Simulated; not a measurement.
# Bands by layer and vacuum level of the (211) face of bcc Ta (12-atom slab)

How far below the vacuum do the levels of the (211) face of bcc Ta (12-atom slab) lie, and where along the normal do they sit? Spin–orbit coupling is left out of the bands unless a step names it.

Program: an electronic-structure code. Level of theory: DFT, PBEsol, plane-wave PAW, default files, scalar-relativistic. Results are calculated unless marked as measured.

**1. Starting point**

The structure is cubic, space group Im-3m (No. 229). The conventional cell has a = 3.303 Å, b = 3.303 Å, c = 3.303 Å, α = 90.00°, β = 90.00°, γ = 90.00°. Nearest to Ta lie 8 Ta at 2.86 Å.

**2. The crystal that the slab is cut from**

The crystal itself, as given and without relaxation, is the reference for what the surface changes.

Input file input.yaml:

```yaml
crystal:
  lattice:
    - [-1.65128, 1.65128, 1.65128]
    - [1.65128, -1.65128, 1.65128]
    - [1.65128, 1.65128, -1.65128]
  atoms:
    - { symbol: Ta, position: [0.0, 0.0, 0.0] }
kpoints:
  mp_grid: { grid: [10, 10, 10] }
scf:
  occupations: { method: fermi_dirac, width: 0.05 }
  n_extra_bands: 4
hamiltonian:
  xc: pbesol
  pseudopotentials: { kind: paw }
output:
  forces: true
  stress: true
```

The run is started by

```
$ dft run input.yaml --threads 4 --pin off --max-ram 12288MiB --backend cpu --events-out ev --progress --plain --runs-dir out
```

Numbers of over 12 decimals in the logs are rounded to 6 here.

What it wrote:

```text
scf.n_extra_bands = 4 over 7 filled bands (N_el = 13.0): the run solves 11 bands
Engine: dft, aarch64-unknown-linux-gnu
Pseudopotentials: kind: paw
Pseudopotential: Ta, paw, valence charge 13, recommended cutoff 420 eV (normal), Ta.paw
Functional definition: PBEsol
  exchange = pbesol_x
  correlation = pbesol_c
Crystal: 1 atoms, lattice volume = 18.010 Å³
Basis set: ecut = 420 eV, 369 PW (Γ), exchange–correlation on 40×40×40 points (8 copies of the dense FFT grid, shifted against one another)
Bands: 11, of which v1, the nominal top of the filled ones, is band 7 counted from 1 (6 counted from 0)
Symmetry: 48 space group operations
Space group: Im-3m (ITA 229), of the structure as read, at distance tolerance 2.6e-5 Å
k-points: 47 of 1000
Non-local potential: Ta, projectors of the file, l = 0: 3, l = 1: 2, l = 2: 2, l = 3: 1
PAW form: soft (Blöchl's): semilocal exchange-correlation on the pseudo side does not see the compensation charge
PAW frozen core: Ta, regenerated for the run's functional, and the local potential with it (the file was generated under x = pbe(κ = 0.804, μ = 0.219515), c = pbe(β = 0.066725))
PAW one-centre angular grid: Ta, 590 points (default); XC on 64 Gauss nodes
Initial density: superposition of atomic densities (neutral atoms: chi_scale 0, normalization atom), corrected by the library's trained network
Initial wavefunctions: pseudopotential atomic-orbital guess
Functional: x = pbesol(κ = 0.804, μ = 0.123457), c = pbesol(β = 0.046)
SCF iter   1: F=—  HF=-9806.496532 eV  |F-HF|=—  |Δ(HF+E_count)|=         —  Δρ=2.98e-3  dr2=9.76e-4  ethr=1.77e-3  ⟨swp⟩=5.9  Hψ=3000  notcnv=0
preconditioner: auto → none  [metal: Δε(μ)=0.085 eV  Ē_g=8.310 eV  σ=0.050 eV  W_gap=0.40  n_scr=0 (ndim 8)  ℏωp=19.6 eV  f_vac=0.000  D(μ)=1.01/eV (n_scr^D=12)]
SCF iter   2: F=—  HF=-9806.496111 eV  |F-HF|=—  |Δ(HF+E_count)|=   4.21e-4  Δρ=1.35e-3  dr2=1.42e-4  ethr=7.51e-6  ⟨swp⟩=2.5  Hψ=1144  notcnv=0
SCF iter   3: F=—  HF=-9806.496130 eV  |F-HF|=—  |Δ(HF+E_count)|=   1.85e-5  Δρ=2.28e-4  dr2=3.49e-6  ethr=1.09e-6  ⟨swp⟩=1.0  Hψ=509  notcnv=0
SCF iter   4: F=—  HF=-9806.496132 eV  |F-HF|=—  |Δ(HF+E_count)|=   1.84e-6  Δρ=3.38e-5  dr2=6.25e-8  ethr=2.69e-8  ⟨swp⟩=1.0  Hψ=509  notcnv=0
iter 5 did not close the SCF: its close was put off for the readings that it lacked (scf_convergence_deferred on its scf_iter line)
SCF iter   5: F=-9806.496132 eV  HF=-9806.496132 eV  |F-HF|=1.79e-9  |Δ(HF+E_count)|=   1.76e-8  Δρ=4.89e-6  dr2=2.85e-9  ethr=4.81e-10  ⟨swp⟩=2.9  Hψ=801  notcnv=0
SCF iter   6: F=-9806.496132 eV  HF=-9806.496132 eV  |F-HF|=4.37e-11  |Δ(HF+E_count)|=   1.14e-9  Δρ=6.49e-7  dr2=4.83e-11  ethr=2.19e-11  ⟨swp⟩=1.7  Hψ=1361  notcnv=0
SCF 1 converged in 6 iterations: F = -9806.496132 eV  dr2 = 4.83e-11
  greatest PAW one-centre occupation: 1.000 electrons in one spin orbital (limit 2), on the Ta atom at site 0 (counted from 0), in its partial waves of l = 0
SCF converged after 6 iterations
Free energy (F): -9806.496132 eV
Harris-Foulkes:  -9806.496132 eV  (|F-HF|=4.37e-11)
Internal energy: -9806.486937 eV  (E = F + TS)
E sigma→0 (E₀):  -9806.491534 eV
Entropy (-TS):   -0.009195 eV (-9.195 meV/atom)
Fermi energy:    18.483019 eV
--- Per-component energies (eV) ---
  E_band       = -105.553614
  E_kinetic    = 365.963641
  E_local      = -549.566303  (includes V_loc(G=0)·N_el)
  E_nonlocal   = 17.380029
  E_hartree    = 189.755817
  E_xc         = -216.910225
  E_vxc        = -203.708986  (∫ρ·V_xc dr)
  E_paw        = -8272.512256  (= ΣΔE_a)
  E_vpaw       = -115.133612  (= ΣTr[D̂ρ^β])
  E_aug_tail   = 0.000155  (compensation charges beyond the density's cutoff)
  E_ewald      = -1340.811443
  E_core_change = 0.213646  (= ΣΔE_core)
  E_smearing   = -0.009195  (= −TS)
  E_closure    = 0.000000  (closes the sum)
  Σ components = -9806.496132   (vs F -9806.496132, Δ=0.00e0)
--- Forces (eV/Å), atoms counted from 1 ---
  atom   1  Ta     0.00000000     0.00000000     0.00000000
  max |Σ_I F_I| component: 2.26e-32 eV/Å
--- Stress (GPa, compression-positive) ---
       -2.338365       0.000000      -0.000000
        0.000000      -2.338365       0.000000
       -0.000000       0.000000      -2.338365
  P = ⅓ Tr σ = -2.3384 GPa (-23.384 kbar)
```

Run time: 0.32 s. Hardware: 4 threads of Arm Neoverse V2, shared host; peak memory 0.37 GiB; 0.67 s of CPU time.

Numbers from this step:

```yaml
free_energy: -9806.4961 eV
energy_at_zero_smearing: -9806.4915 eV
smearing_term_ts: 0.009195 eV
fermi_energy: 18.48 eV
symmetry_operations: 48
pressure: -2.338 GPa
```

At -2.3 GPa the cell is away from the equilibrium volume of this level: left free, it would shrink.

**3. Relaxation**

System of this step: Ta. The cell holds 12 atoms: 12 Ta. Its edges and angles: a = 5.477 Å, b = 7.385 Å, c = 27.831 Å, α = 90.0°, β = 90.0°, γ = 160.7°. It derives from Ta. How the cell was made: stoichiometric; both faces alike. Regions: L1, 1 atom (1 Ta); L2, 1 atom (1 Ta); L3, 1 atom (1 Ta); mid, 2 atoms (2 Ta); rest, 7 atoms (7 Ta). Vacuum lies along c.

The cut or typed positions aren't at rest, and spectra shift with geometry, so the relaxation comes first. 4 atoms are held to stand for the bulk.

Input file input.yaml:

```yaml
crystal:
  lattice:
    - [5.4766761838, 0.0, 0.0]
    - [-6.970315143, 2.4391022067, 0.0]
    - [0.0, 0.0, 27.8309092157]
  atoms:
    - { symbol: Ta, position: [0.083333333, 0.083333333, 0.766446725] }
    - { symbol: Ta, position: [0.75, 0.25, 0.718001866] }
    - { symbol: Ta, position: [0.416666667, 0.416666667, 0.669557007] }
    - { symbol: Ta, position: [0.083333333, 0.583333333, 0.621112148] }
    - { symbol: Ta, position: [0.75, 0.75, 0.572667289] }
    - { symbol: Ta, position: [0.416666667, 0.916666667, 0.52422243] }
    - { symbol: Ta, position: [0.083333333, 0.083333333, 0.47577757] }
    - { symbol: Ta, position: [0.75, 0.25, 0.427332711] }
    - { symbol: Ta, position: [0.416666667, 0.416666667, 0.378887852] }
    - { symbol: Ta, position: [0.083333333, 0.583333333, 0.330442993] }
    - { symbol: Ta, position: [0.75, 0.75, 0.281998134] }
    - { symbol: Ta, position: [0.416666667, 0.916666667, 0.233553275] }
kpoints:
  mp_grid: { grid: [16, 16, 1] }
scf:
  occupations: { method: fermi_dirac, width: 0.05 }
  n_extra_bands: 11
hamiltonian:
  xc: pbesol
  pseudopotentials: { kind: paw }
output:
  forces: true
  write_potential: true
  volumetric_format: []
relax:
  f_tol: 0.03
  max_steps: 45
  constraints: [{ sites: [4, 5, 6, 7] }]
```

What it wrote:

```text
basis.fft_grid_basis auto: the FFT boxes are laid along the combinations [[1, 1, 0], [-2, -1, 0], [0, 0, 1]] of the cell's own vectors, 2.860, 4.671 and 27.831 Å long. The dense box has 20×32×192 points. Along the cell's own vectors, as sized, it would have 40×50×192, 3.12 times as many. basis.fft_grid_basis: typed keeps the cell's own vectors: state it where this run's energies or levels are differenced outside the  [...]
[...]
Crystal: 12 atoms, lattice volume = 371.770 Å³
Basis set: ecut = 420 eV, 7271 PW (Γ), FFT grids on a1+a2, −2a1−a2, a3, exchange–correlation on 40×64×384 points (8 copies of the dense FFT grid, shifted against one another)
Bands: 89, of which v1, the nominal top of the filled ones, is band 78 counted from 1 (77 counted from 0)
Symmetry: 4 space group operations
[...]
k-points: 81 of 256
[...]
SCF iter   1: F=—  HF=-117673.024148 eV  |F-HF|=—  |Δ(HF+E_count)|=         —  Δρ=1.20e-2  dr2=3.02e1  ethr=1.77e-3  ⟨swp⟩=10.0  Hψ=34853  notcnv=0  defer=14
[...]
SCF iter   6: F=-117672.668226 eV  HF=-117672.668225 eV  |F-HF|=8.12e-7  |Δ(HF+E_count)|=   9.72e-6  Δρ=2.18e-5  dr2=4.91e-6  ethr=1.44e-8  ⟨swp⟩=13.9  Hψ=73341  notcnv=0
SCF 1 converged in 6 iterations: F = -117672.668226 eV  dr2 = 4.91e-6
  Residual-converged pass: ⟨swp⟩=1.0  Hψ=7535  notcnv=0  max |occ|·‖R‖ = 7.1e-9 eV (tolerance 1.0e-8 eV)  dr2=4.91e-6  dr2_onsite=1.46e-8  max |Δocc| = 3.2e-10
[...]
relax step   1: F+E_penalty+E_count = -117672.66822612 eV  Δ(F+E_penalty+E_count) = +0.000e0 eV  max|allowed force component| = 1.470e0 eV/Å  Δτ_max = 0.0000 Å  (6 SCF iters, dr2 threshold 2.25e-5 eV, accepted)
[...]
iter 1 solved again at ethr=1.28e-3 eV; its pass at ethr=3.10e-3 eV (dr2=1.99e0 eV) is discarded
[...]
SCF iter   6: F=-117673.014977 eV  HF=-117673.015007 eV  |F-HF|=3.02e-5  |Δ(HF+E_count)|=   2.63e-5  Δρ=4.93e-5  dr2=5.67e-5  ethr=6.41e-8  ⟨swp⟩=12.8  Hψ=78139  notcnv=0
SCF 2 converged in 6 iterations: F = -117673.014977 eV  dr2 = 5.67e-5
[...]
relax step   2: F+E_penalty+E_count = -117673.01497677 eV  Δ(F+E_penalty+E_count) = -3.468e-1 eV  max|allowed force component| = 6.165e-1 eV/Å  Δτ_max = 0.1910 Å  (6 SCF iters, dr2 threshold 1.00e-4 eV, accepted)
SCF iter   1: F=—  HF=-117673.669761 eV  |F-HF|=—  |Δ(HF+E_count)|=         —  Δρ=2.04e-2  dr2=3.05e1  ethr=3.10e-3  ⟨swp⟩=6.9  Hψ=19462  notcnv=0  defer=14
[...]
SCF iter   7: F=-117673.048941 eV  HF=-117673.048950 eV  |F-HF|=8.74e-6  |Δ(HF+E_count)|=   7.30e-6  Δρ=2.70e-5  dr2=1.27e-5  ethr=1.52e-8  ⟨swp⟩=14.2  Hψ=80707  notcnv=0
SCF 3 converged in 7 iterations: F = -117673.048941 eV  dr2 = 1.27e-5
[...]
relax step   3: F+E_penalty+E_count = -117673.04894098 eV  Δ(F+E_penalty+E_count) = -3.396e-2 eV  max|allowed force component| = 3.458e-1 eV/Å  Δτ_max = 0.1936 Å  (7 SCF iters, dr2 threshold 2.38e-5 eV, accepted)
[...]
relax step   4: F+E_penalty+E_count = -117673.10255700 eV  Δ(F+E_penalty+E_count) = -5.362e-2 eV  max|allowed force component| = 6.671e-2 eV/Å  Δτ_max = 0.1450 Å  (6 SCF iters, dr2 threshold 2.10e-5 eV, accepted)
SCF iter   1: F=—  HF=-117673.104759 eV  |F-HF|=—  |Δ(HF+E_count)|=         —  Δρ=1.10e-3  dr2=7.17e-3  ethr=8.76e-4  ⟨swp⟩=3.1  Hψ=10442  notcnv=0  defer=52
[...]
SCF iter   7: F=-117673.105480 eV  HF=-117673.105480 eV  |F-HF|=2.27e-8  |Δ(HF+E_count)|=   5.56e-9  Δρ=1.72e-6  dr2=3.32e-8  ethr=6.41e-11  ⟨swp⟩=11.9  Hψ=60588  notcnv=0
SCF 5 converged in 7 iterations: F = -117673.105480 eV  dr2 = 3.32e-8
relax step   5: F+E_penalty+E_count = -117673.10548026 eV  Δ(F+E_penalty+E_count) = -2.923e-3 eV  max|allowed force component| = 8.242e-3 eV/Å  Δτ_max = 0.0231 Å  (7 SCF iters, accepted)
NSCF: frozen V_eff on 81 k-points
the band table was solved once a step of the walk had ended and its energy, with any forces and stress, was formed, with the checks that follow a solve (34666 applications of the Hamiltonian). They found nothing against the state; the energy, forces and stress were not computed again (output.eigenvalues in the input reference)
WARN: The output density's exchange-correlation potential varies sharply where the density is thin. Do not read a vacuum level from v_tot or v_xc, or from such a field of the output density. On a cell that repeats whose density bears no net charge and no dipole along the vacuum's axis use v_es (v_loc + v_h of the components); under efield.dipole_correction with no amplitude use v_es + v_field, which holds any externa [...]
SCF converged after 7 iterations
Free energy (F): -117673.105480 eV
[...]
Internal energy: -117672.968741 eV  (E = F + TS)
E sigma→0 (E₀):  -117673.037111 eV
Entropy (-TS):   -0.136739 eV (-11.395 meV/atom)
Fermi energy:    9.175239 eV
[...]
--- Forces (eV/Å), atoms counted from 1 ---
  atom   1  Ta    -0.00136237     0.00222473    -0.00793026
  atom   2  Ta    -0.00311467     0.00508623     0.00327741
  atom   3  Ta     0.00384305    -0.00627567     0.00338818
  atom   4  Ta    -0.00241306     0.00394051     0.00824241
  atom   5  Ta     0.01841295    -0.03006821    -0.18749702
  atom   6  Ta     0.00827632    -0.01351517     0.01524578
  atom   7  Ta    -0.00827632     0.01351517    -0.01524578
  atom   8  Ta    -0.01841295     0.03006821     0.18749702
  atom   9  Ta     0.00241306    -0.00394051    -0.00824241
  atom  10  Ta    -0.00384305     0.00627567    -0.00338818
  atom  11  Ta     0.00311467    -0.00508623    -0.00327741
  atom  12  Ta     0.00136237    -0.00222473     0.00793026
  max |Σ_I F_I| component: 3.99e-17 eV/Å
--- Band table (eV; the first three rows and the last of 81) ---
  k-point 0: bands = [... 74 lower, 8.8859, 9.1058, 9.1929, 9.3524, 9.4542, 9.4987, 9.6846, 9.8570, ... 7 higher]
  k-point 1: bands = [... 74 lower, 8.9697, 9.0682, 9.1911, 9.3713, 9.3995, 9.5177, 9.6886, 9.7777, ... 7 higher]
  k-point 2: bands = [... 74 lower, 8.9462, 9.0461, 9.1363, 9.2404, 9.2886, 9.4129, 9.5001, 9.5885, ... 7 higher]
  k-point 80: bands = [... 74 lower, 8.7703, 8.7703, 8.8243, 8.8243, 9.0596, 9.0596, 9.4635, 9.4635, ... 7 higher]
--- Relaxed structure (5 steps of the walk, 5 accepted, 0 SCFs on fresh bases) ---
  F+E_penalty+E_count = -117673.10548026 eV   max|allowed force component| = 8.242e-3 eV/Å
  atoms:
    - { symbol: Ta, position: [0.134981, 0.134981, 0.756659] }
    - { symbol: Ta, position: [0.732510, 0.232510, 0.716168] }
    - { symbol: Ta, position: [0.422476, 0.422476, 0.667387] }
    - { symbol: Ta, position: [0.085199, 0.585199, 0.619601] }
    - { symbol: Ta, position: [0.75, 0.750000, 0.572667289] }
    - { symbol: Ta, position: [0.416666667, 0.916667, 0.52422243] }
    - { symbol: Ta, position: [0.083333, 0.083333, 0.47577757] }
    - { symbol: Ta, position: [0.75, 0.250000, 0.427332711] }
    - { symbol: Ta, position: [0.414801, 0.414801, 0.380399] }
    - { symbol: Ta, position: [0.077524, 0.577524, 0.332613] }
    - { symbol: Ta, position: [0.767490, 0.767490, 0.283832] }
    - { symbol: Ta, position: [0.365019, 0.865019, 0.243341] }
```

Run time: 2.8 min. Hardware: 4 threads; peak memory 2.2 GiB.

Step by step:

```tsv
step	energy less that of the first step (eV)	largest force component (eV/Å)
1	0.0000	1.4699
2	-0.3468	0.6165
3	-0.3807	0.3458
4	-0.4343	0.0667
5	-0.4373	0.0082
```

The run keeps the 4 symmetry operations that it works with, so distortions that break them were not tested.

The atoms that moved most (Å):

```tsv
atom	dx	dy	dz	length
Ta1	-0.077	0.126	-0.272	0.310
Ta12	0.077	-0.126	0.272	0.310
Ta2	0.026	-0.043	-0.051	0.071
Ta11	-0.026	0.043	0.051	0.071
Ta3	-0.009	0.014	-0.060	0.063
Ta10	0.009	-0.014	0.060	0.063
Ta9	0.003	-0.005	0.042	0.042
Ta4	-0.003	0.005	-0.042	0.042
```

This step gave:

```yaml
free_energy: -117673.1055 eV
energy_at_zero_smearing: -117673.0371 eV
smearing_term_ts: 0.1367 eV
fermi_energy: 9.175 eV
symmetry_operations: 4
work_function_upper_face: 4.030 eV
work_function_lower_face: 4.030 eV
```

The relaxation ends 36 meV an atom lower, with a largest force component of 0.0082 eV/Å on the free atoms.

[end of part 1 of 2]

[Logs are printed without paths, hosts, clocks, repeated set-up lines and the standing remarks that a program may print on its own settings, such as how far it seeks lower states.]

[Hosts, paths, dates, database ids (printed as entryN), source tags and the programs' standing remarks are cut or masked in the printed files.]

[Maps of the electrostatic potential energy from the program leave out the sawtooth potential of an applied field or a dipole correction, so their vacuum need not be flat; work functions include it.]
